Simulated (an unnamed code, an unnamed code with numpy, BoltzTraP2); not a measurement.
# AgCl (Chlorargyrite): gap and masses at several levels of theory, part 2 of 2

Wanted: gap, extrema and masses of AgCl (Chlorargyrite) under several levels of theory at one cell. The cell was relaxed beforehand at this level; its volume lies 6.2 % under that of the starting entry.

unnamed code; DFT LDA, scalar-relativistic, plane waves, PAW (the session's first sound run).

So far, gap on the ground-state mesh (eV): step 2 (tighter thresholds, LDA) 0.627; step 4 (ground state, PBE with spin–orbit coupling, PBE spin-orbit) 0.871; step 5 (curvature at the band edges, PBE with spin–orbit coupling, PBE spin-orbit) 0.871; step 6 (ground state, r2SCAN) 1.50; step 7 (curvature at the band edges, r2SCAN) 1.50.

The database entry behind the starting cell differs from later determinations by our own check (an axis about 1.4 % short against later determinations), so it need not match the best structure at ambient conditions.

### 8. Ground state, PBE

The same cell under PBE, with the cutoff that its files recommend.

This step: DFT PBE, scalar-relativistic, plane waves, norm-conserving pseudopotentials (unnamed code).

input.yaml reads:

```yaml
crystal:
  lattice:
    - [0.0, 2.6770675491, 2.6770675491]
    - [2.6770675491, 0.0, 2.6770675491]
    - [2.6770675491, 2.6770675491, 0.0]
  atoms:
    - { symbol: Ag, position: [0.0, 0.0, 0.0] }
    - { symbol: Cl, position: [0.5, 0.5, 0.5] }
kpoints:
  mp_grid: { grid: [8, 8, 8] }
hamiltonian:
  xc: pbe
  pseudopotentials: { kind: nc }
scf:
  occupations: { method: gaussian, width: 0.01 }
output:
  forces: true
  stress: true
  eigenvalues: true
  populations: true
```

The run is started by

```bash
$ dft run input.yaml --threads 2 --pin off --max-ram 5120MiB --backend cpu --events-out ev --progress --plain --runs-dir out
```

Numbers of over 12 decimals in the logs are rounded to 6 here.

Output:

```text
[...]
Crystal: 2 atoms, lattice volume = 38.371 Å³
Basis set: ecut = 960 eV, 2637 PW (Γ), exchange–correlation on 80×80×80 points (8 copies of the dense FFT grid, shifted against one another)
Bands: 17, of which v1, the nominal top of the filled ones, is band 13 counted from 1 (12 counted from 0)
Symmetry: 48 space group operations
[...]
k-points: 29 of 512
[...]
k-point 1: bands = [... 9 lower, 7.2008, 7.4894, 8.1683, 8.1683, 11.7401, 19.3574, 20.4147, 20.4147]
  k-point 2: bands = [... 9 lower, 7.3634, 7.6759, 9.0745, 9.0745, 13.1162, 17.7956, 19.1180, 19.1180]
  k-point 28: bands = [... 9 lower, 7.6948, 7.7591, 7.8018, 8.6009, 14.3920, 17.9092, 17.9092, 18.0926]
--- Löwdin populations: 2 sites ---
  site symbol       q [e]
     0     Ag     18.4412
     1     Cl      7.4673
  spilling = 0.003518 (of n_electrons = 26.000000)
[key lines of the parts left out:]
SCF converged after 8 iterations
Free energy (F): -4661.947552 eV
Fermi energy:    10.510121 eV
P = ⅓ Tr σ = 8.5346 GPa (85.346 kbar)
```

It took 1.9 s on 2 threads of Arm Neoverse V2, shared host; peak memory 0.34 GiB; 3.7 s of CPU time.

This step gave:

- free energy: -4661.9476 eV
- pressure: 8.535 GPa
- energy per atom: -2330.9738 eV
- gap on the ground-state mesh: 0.9148 eV
- direct gap on the ground-state mesh: 3.572 eV

Against step 6 (now PBE norm-conserving and cutoff 960 eV), the gap on the ground-state mesh goes from 1.50 to 0.915 eV, the pressure goes from 6.96 GPa to 8.53 GPa and the direct gap on the ground-state mesh goes from 4.17 eV to 3.57 eV.

### 9. Curvature at the band edges, PBE

The geometry of step 7 again, with the functional, the potentials and the cutoff changed.

input.yaml, the sections that differ from step 8:

```yaml
scf:
  occupations: { method: gaussian, width: 0.01 }
  n_extra_bands: 8
output:
  eigenvalues: true
  eigenstates:
    kpoints:
      - [0.0, 0.0, 0.0]
      - [0.0, 0.003408548, 0.003408548]
      - [0.003408548, 0.0, 0.003408548]
      - [0.003408548, 0.003408548, 0.0]
      - [0.002410208, 0.002410208, 0.004820415]
      - [-0.002410208, 0.002410208, 0.0]
      - [0.002410208, 0.004820415, 0.002410208]
      - [-0.002410208, 0.0, 0.002410208]
      [... 98 more points cut here ...]
checkpoint:
  read: start.run
  write: ck
  compress: false
  write_wavefunctions: false
  write_every: 100000
# crystal, kpoints, hamiltonian: as in step 8
```

Total energies from different potential files don't compare.

Output:

```text
[...]
Crystal: 2 atoms, lattice volume = 38.371 Å³
Basis set: ecut = 960 eV, 2637 PW (Γ)
Bands: 21, of which v1, the nominal top of the filled ones, is band 13 counted from 1 (12 counted from 0)
Symmetry: 48 space group operations
[...]
k-points: 29 of 512
[...]
--- Band table (eV; the first three rows and the last of 29) ---
  k-point 0: bands = [... 9 lower, 7.1797, 7.2792, 7.2792, 7.2792, 10.9674, 20.6739, 20.6739, 20.6739, ... 4 higher]
  k-point 1: bands = [... 9 lower, 7.2008, 7.4895, 8.1683, 8.1683, 11.7401, 19.3574, 20.4147, 20.4147, ... 4 higher]
  k-point 2: bands = [... 9 lower, 7.3634, 7.6759, 9.0745, 9.0745, 13.1162, 17.7956, 19.1180, 19.1180, ... 4 higher]
  k-point 28: bands = [... 9 lower, 7.6948, 7.7592, 7.8019, 8.6010, 14.3920, 17.9092, 17.9092, 18.0926, ... 4 higher]
[key lines of the parts left out:]
SCF converged after 2 iterations
Free energy (F): -4661.947553 eV
Fermi energy:    10.510146 eV
```

The job ended after 4.6 s (2 threads; peak memory 0.36 GiB; 9.1 s of CPU time).

This step gave:

* gap: 0.9147 eV
* gap on the ground-state mesh: 0.9147 eV
* least direct gap at the extrema: 3.688 eV

Principal masses from central differences at 0.008 and 0.03 1/Å; none where several bands meet, where no mass tensor could be fitted or where the gap at the point is too small for a parabola. Band extrema:

```csv
band,point,k1,k2,k3,valleys in the zone,degeneracy,E - E_VBM (eV),direct gap there (eV),m1 (m_e),m2 (m_e),m3 (m_e),DOS mass of one valley (m_e),conductivity mass (m_e),non-parabolicity (1/eV)
conduction,Γ,0,0,0,1,1,0.9147,3.688,0.264,0.264,0.264,0.264,0.264,-
valence,L,0,0,-0.5,4,2,0,3.922,-,-,-,-,-,-
```

The gap goes from 0.63 eV at the first level to 0.91 eV.

### 10. The levels side by side

This step: a comparison of the levels above (unnamed code with numpy post-processing).

Conductivity masses. Electrons: from the curvature at the edge. Holes: thermal values at 300 K, over all valleys and branches. CPU times add up the ground-state, band and mass runs of each level on shared hosts; where the first level's ground state is a relaxation, they do not compare like with like.

```csv
level,gap (eV),VBM,CBM,electron conductivity mass (mₑ),hole conductivity mass (mₑ),CPU (s)
"LDA, PAW",0.627,L,Γ,0.245,0.644,14
"PBE, spin-orbit coupling, PAW",0.871,L,Γ,0.261,0.759,104
"r2SCAN, PAW",1.500,L,Γ,0.28,0.661,18
"PBE, norm-conserving pseudopotentials",0.915,L,Γ,0.264,0.674,36
```

### 11. What came out

```json
{
 "LDA, PAW": "gap 0.63 eV, L to Γ, electron conductivity mass 0.245 mₑ",
 "PBE, spin-orbit coupling, PAW": "gap 0.87 eV, L to Γ, electron conductivity mass 0.261 mₑ",
 "r2SCAN, PAW": "gap 1.50 eV, L to Γ, electron conductivity mass 0.28 mₑ",
 "PBE, norm-conserving pseudopotentials": "gap 0.91 eV, L to Γ, electron conductivity mass 0.264 mₑ"
}
```

The electron mass moves less than the gap (0.24 to 0.28 mₑ), so the choice among these levels matters little for it. At the common cell the levels leave pressures from 0.0 to 8.5 GPa; each relaxed on its own would give another gap. Spin–orbit coupling changes the gap by -0.04 eV. The widest gap comes from a level without spin–orbit coupling, which acts on the edges that have heavy-atom p or d character. Every level here is semilocal, and such functionals tend to give gaps that are too small, so their spread is no measure of the error. All levels share one cell, so the differences come from the level of theory, with the cutoffs and files that go with it.

[Launcher and loader lines and one remark on files are left out of these logs.]

[Logs are printed without paths, hosts, clocks, repeated set-up lines and the standing remarks that a program may print on its own settings, such as how far it seeks lower states.]

[Hosts, paths, dates, database ids (printed as entryN), source tags and the programs' standing remarks are cut or masked in the printed files.]
